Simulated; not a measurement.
# Tuning the hybrid under G0W0: H2CClF (P2_1)

Wanted: the sensitivity of G0W0 for H2CClF (P2_1) to the exact-exchange fraction.

Main program and level: unnamed code; G0W0 on a series of starts, plane waves, PAW.

## Step 1: Starting point

Symmetry: P2_1, No. 4, monoclinic system. The conventional cell has a = 5.021 Å, b = 4.148 Å, c = 6.768 Å, α = 90.00°, β = 108.21°, γ = 90.00°. H has 1 C at 1.09 Å nearest. Nearest to H lie 1 C at 1.09 Å. Nearest to C lie 2 H at 1.09 Å and 1 F at 1.38 Å and 1 Cl at 1.79 Å. Nearest to Cl lie 1 C at 1.79 Å. Nearest to F lie 1 C at 1.38 Å. Farther neighbours and most contacts between anions are not listed.

Geometry: measured cell, ions relaxed with PBE. The runs that relaxed it are not among those shown.

## Step 2: Start PBE

Now the one-shot GW correction: screening in the RPA, then the self-energy of the levels asked for. This step takes PAW set soft_1 files.

This step: G0W0 on PBE, plane waves, PAW; PAW set soft_1.

input.yaml

```yaml
crystal:
  lattice:
    - [5.0206, 0.0, 0.0]
    - [0.0, 4.1477, 0.0]
    - [-2.1143188253, 0.0, 6.4288463713]
  atoms:
    - { symbol: H, position: [0.2852960594, 0.3914791351, 0.1553943381] }
    - { symbol: H, position: [0.7147039406, 0.8914791351, 0.8446056619] }
    - { symbol: H, position: [0.5707653094, 0.1078566959, 0.2708502709] }
    - { symbol: H, position: [0.4292346906, 0.6078566959, 0.7291497291] }
    - { symbol: C, position: [0.3460283809, 0.1408088981, 0.1943138297] }
    - { symbol: C, position: [0.6539716191, 0.6408088981, 0.8056861703] }
    - { symbol: Cl, position: [0.1663619786, 0.0024810456, 0.3682784982] }
    - { symbol: Cl, position: [0.8336380214, 0.5024810456, 0.6317215018] }
    - { symbol: F, position: [0.264389849, 0.9578742253, 0.0148699962] }
    - { symbol: F, position: [0.735610151, 0.4578742253, 0.9851300038] }
kpoints:
  mp_grid: { grid: [4, 4, 2] }
hamiltonian:
  xc: pbe
  pseudopotentials: { kind: paw, paw: { folder: soft_1 } }
scf:
  occupations: { method: fixed }
gw:
  n_empty_bands: 558
  ecut_chi: 150.0
  qp_bands: [v3, c3]
  qp_kpoints: band_edges
  screening: { model: contour_deformation }
```

Launch:

```
$ dft run input.yaml --threads 2 --pin off --max-ram 73728MiB --backend cuda --events-out ev --progress --plain --runs-dir out --devices 1 --max-vram 13GiB
```

Numbers of over 12 decimals in the logs are rounded to 6 here.

The program printed:

```text
GPUs: using 1 of 1 available (devices: 1).
Engine: dft, x86_64-unknown-linux-gnu
Pseudopotentials: kind: paw
Pseudopotential: H, paw, valence charge 1, recommended cutoff 420 eV (normal), soft_1/H.paw
Pseudopotential: C, paw, valence charge 4, recommended cutoff 420 eV (normal), soft_1/C.paw
Pseudopotential: Cl, paw, valence charge 7, recommended cutoff 420 eV (normal), soft_1/Cl.paw
Pseudopotential: F, paw, valence charge 7, recommended cutoff 420 eV (normal), soft_1/F.paw
Functional definition: PBE
  parameter kappa = 0.804
  parameter beta = 0.066725
  exchange = pbe_x(kappa = kappa, mu = beta*pi^2/3)
  correlation = pbe_c(beta = beta)
device memory: the entry about to start is reckoned to put 1.1 GiB on a device that reports 60.7 GiB free (of which the cap on the GPU budget leaves the run 13.0 GiB)
GPU FFT provider: cuFFT
GPU libraries: cuBLAS 13.8.2, cuFFT 12.4.0, cuSOLVER 12.3.4
Crystal: 10 atoms, lattice volume = 133.874 Å³
Basis set: ecut = 420 eV, 2603 PW (Γ)
Bands: 30, of which v1, the nominal top of the filled ones, is band 20 counted from 1 (19 counted from 0)
Symmetry: 2 space group operations
Space group: P21 (ITA 4), of the structure as read, at distance tolerance 5.1e-5 Å
k-points: 18 of 32 (time reversal used)
Non-local potential: H, projectors of the file, l = 0: 2, l = 1: 1
Non-local potential: C, projectors of the file, l = 0: 2, l = 1: 2, l = 2: 1
Non-local potential: Cl, projectors of the file, l = 0: 2, l = 1: 2, l = 2: 1
Non-local potential: F, projectors of the file, l = 0: 2, l = 1: 2, l = 2: 1
PAW form: soft (Blöchl's): semilocal exchange-correlation on the pseudo side does not see the compensation charge
PAW one-centre angular grid: H, 110 points (default); XC on 64 Gauss nodes
PAW one-centre angular grid: C, 110 points (default); XC on 64 Gauss nodes
PAW one-centre angular grid: Cl, 110 points (default); XC on 64 Gauss nodes
PAW one-centre angular grid: F, 110 points (default); XC on 64 Gauss nodes
Initial density: superposition of atomic densities (chi_scale 0.1, normalization cell, long waves kept (reshape's long-wave potential 0.59 eV rms))
Initial wavefunctions: pseudopotential atomic-orbital guess
GPU buffer pool allocated for 51840 grid points (all kernels)
GPU transforms: local potential and band sums: pruned to the plane-wave sphere, on 36×27×45
Functional: x = pbe(κ = 0.804, μ = 0.219515), c = pbe(β = 0.066725)
SCF iter   1: F=—  HF=-4347.526426 eV  |F-HF|=—  |Δ(HF+E_count)|=         —  Δρ=1.23e-1  dr2=1.88e1  ethr=3.10e-3  ⟨swp⟩=5.0  Hψ=2304  notcnv=0  defer=143
preconditioner: auto → Resta (q_TF=auto, 2.231 Å⁻¹)  ε∞=3.0  [insulator: Δε(μ)=4.340 eV  Ē_g=13.534 eV  n_scr=26 (ndim 8)  ℏωp=19.3 eV  f_vac=0.036  ε∞_Penn≈3.0]
SCF iter   2: F=—  HF=-4342.668476 eV  |F-HF|=—  |Δ(HF+E_count)|=    4.86e0  Δρ=6.18e-2  dr2=2.82e0  ethr=3.10e-3  ⟨swp⟩=3.0  Hψ=1225  notcnv=0  defer=143
SCF iter   3: F=—  HF=-4341.829822 eV  |F-HF|=—  |Δ(HF+E_count)|=   8.39e-1  Δρ=2.24e-2  dr2=6.16e-1  ethr=3.10e-3  ⟨swp⟩=2.0  Hψ=1115  notcnv=0  defer=112
SCF iter   4: F=—  HF=-4341.612065 eV  |F-HF|=—  |Δ(HF+E_count)|=   2.18e-1  Δρ=3.80e-3  dr2=1.81e-2  ethr=1.54e-3  ⟨swp⟩=2.7  Hψ=978  notcnv=0  defer=144
SCF iter   5: F=—  HF=-4341.616362 eV  |F-HF|=—  |Δ(HF+E_count)|=   4.30e-3  Δρ=1.43e-3  dr2=2.59e-3  ethr=4.54e-5  ⟨swp⟩=2.7  Hψ=828  notcnv=0  defer=144
SCF iter   6: F=—  HF=-4341.617798 eV  |F-HF|=—  |Δ(HF+E_count)|=   1.44e-3  Δρ=3.48e-4  dr2=1.68e-4  ethr=6.47e-6  ⟨swp⟩=2.7  Hψ=826  notcnv=0  defer=144
SCF iter   7: F=—  HF=-4341.617856 eV  |F-HF|=—  |Δ(HF+E_count)|=   5.85e-5  Δρ=7.76e-5  dr2=7.43e-6  ethr=4.19e-7  ⟨swp⟩=2.8  Hψ=857  notcnv=0  defer=144
SCF iter   8: F=—  HF=-4341.617869 eV  |F-HF|=—  |Δ(HF+E_count)|=   1.28e-5  Δρ=1.43e-5  dr2=3.26e-7  ethr=1.86e-8  ⟨swp⟩=2.0  Hψ=804  notcnv=0  defer=109
SCF iter   9: F=-4341.617869 eV  HF=-4341.617869 eV  |F-HF|=2.24e-8  |Δ(HF+E_count)|=   5.81e-7  Δρ=2.82e-6  dr2=1.25e-8  ethr=2.50e-10  ⟨swp⟩=12.8  Hψ=2923  notcnv=0
SCF 1 converged in 9 iterations: F = -4341.617869 eV  dr2 = 1.25e-8
[...]
device memory: the entry about to start is reckoned to put 1.2 GiB (of the 1.3 GiB reckoned in all, the device holds 0.1 GiB already) on a device that reports 60.8 GiB free (of which the cap on the GPU budget leaves the run 12.9 GiB)
NSCF: frozen V_eff on 18 k-points, pencils in batches of 32, up to order 120
[...]
device memory: the entry about to start is reckoned to put 5.3 GiB on a device that reports 61.5 GiB free (of which the cap on the GPU budget leaves the run 13.0 GiB)
NSCF: frozen V_eff on 18 k-points
G₀W₀ screening: q 1/18
[... further progress lines ...]
device memory: the entry about to start is reckoned to put 0.4 GiB on a device that reports 52.7 GiB free (of which the cap on the GPU budget leaves the run 13.0 GiB)
NSCF: frozen V_eff on 1 k-points
device memory: the entry about to start is reckoned to put 0.5 GiB on a device that reports 52.7 GiB free (of which the cap on the GPU budget leaves the run 13.0 GiB)
NSCF: frozen V_eff on 1 k-points
SCF converged after 9 iterations
Free energy (F): -4341.617869 eV
Harris-Foulkes:  -4341.617869 eV  (|F-HF|=2.24e-8)
Internal energy: -4341.617869 eV  (E = F + TS)
E sigma→0 (E₀):  -4341.617869 eV
Fermi energy:    -0.645543 eV
--- Per-component energies (eV) ---
  E_band       = -302.600580
  E_kinetic    = 926.820835
  E_local      = -2731.384816  (includes V_loc(G=0)·N_el)
  E_nonlocal   = 286.045570
  E_hartree    = 986.789241
  E_xc         = -495.762728
  E_vxc        = -588.364280  (∫ρ·V_xc dr)
  E_paw        = -1929.945027  (= ΣΔE_a)
  E_vpaw       = -169.294162  (= ΣTr[D̂ρ^β])
  E_aug_tail   = -0.002854  (compensation charges beyond the density's cutoff)
  E_ewald      = -1384.178092
  E_smearing   = -0.000000  (= −TS)
  E_closure    = 0.000000  (closes the sum)
  Σ components = -4341.617869   (vs F -4341.617869, Δ=0.00e0)
--- Band table (eV; the first three rows and the last of 18) ---
  k-point 0: bands = [... 16 lower, -1.4085, -1.3831, -1.3624, -0.8953, 5.7065, 5.9445, 6.4443, 7.5714, ... 6 higher]
  k-point 1: bands = [... 16 lower, -1.5491, -1.2696, -1.2554, -0.9279, 5.7771, 5.8043, 6.6962, 7.0092, ... 6 higher]
  k-point 2: bands = [... 16 lower, -1.4823, -1.4220, -1.2329, -0.8777, 5.6666, 5.9622, 6.7670, 7.6517, ... 6 higher]
  k-point 17: bands = [... 16 lower, -1.4176, -1.4176, -0.6515, -0.6515, 5.8860, 5.8860, 7.1786, 7.1786, ... 6 higher]
--- G₀W₀: contour deformation, 6 samples at zero and on the imaginary axis and 1 off it, 32 q-points, 558 empty bands' worth ---
  eigenvalues of the whole cell's RPA ε∞ on this k-mesh (on a slab, of 1 + 4πα/V) = 1.9980, 2.0229, 2.3449; static W/v taken at q = 0 is 0.467432
  gw.qp_kpoints: band_edges: 18 of 18 stored k-points solved, in 1 pass; an edge of the gap read off the rows below is read off those points alone
    ik  band        ε_KS         Σx   Σc(E_QP)       V_xc       Z   E_QP_lin       E_QP  E_QP is
     0    18     -1.3831   -21.8509     2.6535   -16.9545  0.8086    -3.6811    -3.6261  root
     0    19     -1.3624   -20.8055     2.5095   -15.9891  0.8101    -3.7303    -3.6693  root
     0    20     -0.8953   -21.1838     2.3818   -16.5467  0.8135    -3.2028    -3.1505  root
     0    21      5.7065    -8.7441    -3.8452   -14.4315  0.8348     7.5751     7.5487  root
     0    22      5.9445    -8.8743    -3.9455   -14.7006  0.8316     7.8544     7.8252  root
     0    23      6.4443    -5.9906    -3.4724   -10.7001  0.8589     7.6918     7.6814  root
     1    18     -1.2696   -21.5128     2.5566   -16.6686  0.8121    -3.6133    -3.5573  root
     1    19     -1.2554   -20.8080     2.4804   -16.0140  0.8112    -3.6291    -3.5690  root
     1    20     -0.9279   -21.3250     2.3679   -16.7388  0.8120    -3.1968    -3.1462  root
     1    21      5.7771    -9.3859    -4.0743   -15.4437  0.8281     7.7928     7.7604  root
     1    22      5.8043    -7.9764    -3.7183   -13.3968  0.8413     7.5282     7.5063  root
     1    23      6.6962    -5.7756    -3.3940   -10.3544  0.8605     7.8905     7.8810  root
     2    18     -1.4220   -21.9715     2.6868   -17.0325  0.8087    -3.7297    -3.6742  root
     2    19     -1.2329   -21.1482     2.5457   -16.2972  0.8120    -3.5966    -3.5382  root
[...]
17    19     -0.6515   -21.8696     2.4818   -17.1242  0.8163    -2.9647    -2.9150  root
    17    20     -0.6515   -21.8696     2.4818   -17.1242  0.8163    -2.9647    -2.9150  root
    17    21      5.8860    -9.3359    -3.9845   -15.2578  0.8300     7.8541     7.8233  root
    17    22      5.8860    -9.3359    -3.9845   -15.2578  0.8300     7.8541     7.8233  root
    17    23      7.1786    -7.0322    -3.7640   -12.4411  0.8485     8.8446     8.8234  root
```

It took 58 s on 1 × NVIDIA H100 80GB HBM3 (shared by 6 runs) with 2 threads of AMD EPYC 7R13 (Zen 3), shared host; peak memory 2.3 GiB.

The column dr2 measures how far the density is from self-consistency, as an energy; F and HF (Harris–Foulkes) agree once it is small.

Numbers from this step:

| Quantity | Value |
| --- | --- |
| bands summed | 578 |
| RPA ε∞ on this mesh (eigenvalues) | 1.998, 2.023, 2.345 |
| plane waves in the screening matrix | 551 |
| q-points in the mesh | 32 |
| G0W0 gap on the mesh | 10.02 eV |
| k of the valence top | -0.5, -0.5, 0 |
| k of the conduction bottom | -0.5, 0, 0 |
| starting gap on the mesh | 5.995 eV |
| Z at the valence top | 0.8160 |
| Z at the conduction bottom | 0.8357 |
| least direct G0W0 gap on the computed points | 10.07 eV |

The gap on the mesh goes from 6.00 eV to 10.02 eV, a correction of +4.03 eV. Between the two edge states, bare exchange in place of the xc potential would open the gap by 10.41 eV, and correlation takes back 6.38 eV.

## Step 3: Start PBE with 10 % screened exact exchange

The share of exact exchange in the start is moved, to follow start and result together. These starts are built on PBE, whatever the semilocal base run was.

This step: G0W0 on PBE with a share 0.1 of screened exact exchange (omega 0.2078 1/A), plane waves, PAW; PAW set soft_1.

Changes to input.yaml since step 2:

```diff
@@ -19,3 +19,6 @@
 hamiltonian:
-  xc: pbe
+  xc:
+    exchange: pbe
+    correlation: pbe
+    exx: { coeff: 0.1, omega: 0.2078 }
   pseudopotentials: { kind: paw, paw: { folder: soft_1 } }
```

The program printed:

```text
GPUs: using 1 of 1 available (devices: 1).
[...]
davidson cushion auto → on  (no smearing: the cushion is to keep the highest requested band from converging to the state above it; pin scf.eigensolver.cushion to override)
[...]
GPU FFT provider: cuFFT
GPU libraries: cuBLAS 13.8.2, cuFFT 12.4.0, cuSOLVER 12.3.4
Crystal: 10 atoms, lattice volume = 133.874 Å³
Basis set: ecut = 420 eV, 2603 PW (Γ)
Bands: 30, of which v1, the nominal top of the filled ones, is band 20 counted from 1 (19 counted from 0)
Symmetry: 2 space group operations
[...]
k-points: 18 of 32 (time reversal used)
[...]
GPU buffer pool allocated for 51840 grid points (all kernels)
[...]
SCF iter   1: F=—  HF=-4347.486989 eV  |F-HF|=—  |Δ(HF+E_count)|=         —  Δρ=1.23e-1  dr2=1.88e1  ethr=1.00e-1  ⟨swp⟩=6.2  Hψ=2045  notcnv=0
[...]
0    18     -1.8277   -21.8435     2.4472   -17.4036  0.8212    -3.8560    -3.8204  root
     0    19     -1.8037   -20.7071     2.3017   -16.3324  0.8231    -3.9167    -3.8768  root
     0    20     -1.3222   -21.1914     2.1984   -16.9754  0.8258    -3.3741    -3.3397  root
     0    21      5.9770    -8.3995    -3.6661   -13.7252  0.8480     7.6543     7.6366  root
     0    22      6.2272    -8.6031    -3.7570   -14.0579  0.8446     7.9446     7.9250  root
     0    23      6.6465    -5.8619    -3.3527   -10.3336  0.8683     7.7729     7.7655  root
     1    18     -1.7106   -21.4490     2.3529   -17.0510  0.8247    -3.7922    -3.7556  root
     1    19     -1.6958   -20.8199     2.2880   -16.4589  0.8238    -3.8080    -3.7688  root
[...]
17    20     -1.0873   -21.7660     2.2755   -17.4691  0.8284    -3.1413    -3.1086  root
    17    21      6.1767    -9.1094    -3.8143   -14.6833  0.8426     7.9573     7.9362  root
    17    22      6.1767    -9.1094    -3.8143   -14.6833  0.8426     7.9573     7.9362  root
    17    23      7.4372    -6.6272    -3.5658   -11.6397  0.8609     8.8975     8.8839  root
[key lines of the parts left out:]
Free energy (F): -4342.009473 eV
Fermi energy:    -1.083271 eV
```

Run time: 2 min. Hardware: 1 × NVIDIA H100 80GB HBM3 (shared by 6 runs) with 2 threads; peak memory 2.6 GiB; 2.3 min of CPU time.

This step gave:

```
bands summed                                 : 578
RPA ε∞ on this mesh (eigenvalues)            : 1.933, 1.956, 2.245
plane waves in the screening matrix          : 551
q-points in the mesh                         : 32
G0W0 gap on the mesh                         : 10.31 eV
k of the valence top                         : -0.5, -0.5, 0
k of the conduction bottom                   : 0.25, 0, -0.5
starting gap on the mesh                     : 6.698 eV
Z at the valence top                         : 0.8282
Z at the conduction bottom                   : 0.8550
least direct G0W0 gap on the computed points : 10.35 eV
```

Against the run with 4×4×2 mesh, 558 empty bands, screening to 150 eV, PAW set soft_1 files on PBE, the gap moves by +0.29 eV, while the start moved by +0.70 eV.

## Step 4: Start PBE with 15 % screened exact exchange

This step: G0W0 on PBE with a share 0.15 of screened exact exchange (omega 0.2078 1/A), plane waves, PAW; PAW set soft_1.

Changes to input.yaml since step 3:

```diff
@@ -22,3 +22,3 @@
     correlation: pbe
-    exx: { coeff: 0.1, omega: 0.2078 }
+    exx: { coeff: 0.15, omega: 0.2078 }
   pseudopotentials: { kind: paw, paw: { folder: soft_1 } }
```

The program printed:

```text
GPUs: using 1 of 1 available (devices: 1).
[...]
GPU FFT provider: cuFFT
GPU libraries: cuBLAS 13.8.2, cuFFT 12.4.0, cuSOLVER 12.3.4
Crystal: 10 atoms, lattice volume = 133.874 Å³
Basis set: ecut = 420 eV, 2603 PW (Γ)
Bands: 30, of which v1, the nominal top of the filled ones, is band 20 counted from 1 (19 counted from 0)
Symmetry: 2 space group operations
[...]
k-points: 18 of 32 (time reversal used)
[...]
1    18     -1.9320   -21.4238     2.2615   -17.2482  0.8304    -3.8753    -3.8461  root
     1    19     -1.9169   -20.8267     2.2012   -16.6827  0.8296    -3.8909    -3.8596  root
[...]
17    20     -1.3058   -21.7238     2.1835   -17.6484  0.8339    -3.2239    -3.1977  root
    17    21      6.3215    -8.9962    -3.7345   -14.3972  0.8483     8.0053     7.9880  root
    17    22      6.3215    -8.9962    -3.7345   -14.3972  0.8483     8.0053     7.9880  root
    17    23      7.5624    -6.4401    -3.4773   -11.2693  0.8664     8.9251     8.9142  root
[key lines of the parts left out:]
Free energy (F): -4342.221016 eV
Fermi energy:    -1.302736 eV
```

Wall time 1.7 min (1 × NVIDIA H100 80GB HBM3 (shared by 6 runs) with 2 threads); peak memory 2.5 GiB; 1.7 min of CPU time.

Numbers from this step:

* bands summed: 578
* RPA ε∞ on this mesh (eigenvalues): 1.904, 1.925, 2.201
* plane waves in the screening matrix: 551
* G0W0 gap on the mesh: 10.43 eV
* k of the valence top: -0.5, -0.5, 0
* k of the conduction bottom: 0.25, 0, -0.5
* starting gap on the mesh: 7.050 eV
* least direct G0W0 gap on the computed points: 10.48 eV

Against the run with 4×4×2 mesh, 558 empty bands, screening to 150 eV, PAW set soft_1 files on PBE with 10 % screened exact exchange, the gap moves by +0.12 eV, while the start moved by +0.35 eV.

## Step 5: Start PBE with 20 % screened exact exchange

This step: G0W0 on PBE with a share 0.2 of screened exact exchange (omega 0.2078 1/A), plane waves, PAW; PAW set soft_1.

Changes to input.yaml since step 4:

```diff
@@ -22,3 +22,3 @@
     correlation: pbe
-    exx: { coeff: 0.15, omega: 0.2078 }
+    exx: { coeff: 0.2, omega: 0.2078 }
   pseudopotentials: { kind: paw, paw: { folder: soft_1 } }
```

The program printed:

```text
GPUs: using 1 of 1 available (devices: 1).
[...]
GPU FFT provider: cuFFT
GPU libraries: cuBLAS 13.8.2, cuFFT 12.4.0, cuSOLVER 12.3.4
Crystal: 10 atoms, lattice volume = 133.874 Å³
Basis set: ecut = 420 eV, 2603 PW (Γ)
Bands: 30, of which v1, the nominal top of the filled ones, is band 20 counted from 1 (19 counted from 0)
Symmetry: 2 space group operations
[...]
k-points: 18 of 32 (time reversal used)
[...]
1    18     -2.1540   -21.4023     2.1761   -17.4488  0.8358    -3.9545    -3.9314  root
     1    19     -2.1386   -20.8337     2.1199   -16.9073  0.8350    -3.9698    -3.9451  root
[...]
17    20     -1.5248   -21.6870     2.0980   -17.8317  0.8392    -3.3029    -3.2821  root
    17    21      6.4658    -8.8827    -3.6580   -14.1120  0.8537     8.0512     8.0370  root
    17    22      6.4658    -8.8827    -3.6580   -14.1120  0.8537     8.0512     8.0370  root
    17    23      7.6851    -6.2635    -3.3950   -10.9183  0.8715     8.9535     8.9448  root
[key lines of the parts left out:]
Free energy (F): -4342.442713 eV
Fermi energy:    -1.522604 eV
```

Elapsed: 1.7 min, on 1 × NVIDIA H100 80GB HBM3 (shared by 6 runs) with 2 threads; peak memory 2.5 GiB.

Numbers from this step:

* bands summed: 578
* RPA ε∞ on this mesh (eigenvalues): 1.877, 1.897, 2.160
* plane waves in the screening matrix: 551
* G0W0 gap on the mesh: 10.54 eV
* k of the valence top: -0.5, -0.5, 0
* k of the conduction bottom: 0.25, 0, -0.5
* starting gap on the mesh: 7.401 eV
* least direct G0W0 gap on the computed points: 10.61 eV

Against the run with 4×4×2 mesh, 558 empty bands, screening to 150 eV, PAW set soft_1 files on PBE with 15 % screened exact exchange, the gap moves by +0.11 eV, while the start moved by +0.35 eV.

[end of part 1 of 2]

[Paths, hosts, dates, memory and timing lines, banners, echoed tables and standing remarks are left out of the program output.]

[Logs are printed without paths, hosts, clocks, repeated set-up lines and the standing remarks that a program may print on its own settings, such as how far it seeks lower states.]

[Runs of the session that timed out or met a known fault of the program may be left out.]

[Cells called generated may have been cut or substituted from an entry of the Crystallography Open Database or the Materials Project.]

[Hosts, paths, dates, database ids (printed as entryN), source tags and the programs' standing remarks are cut or masked in the printed files.]
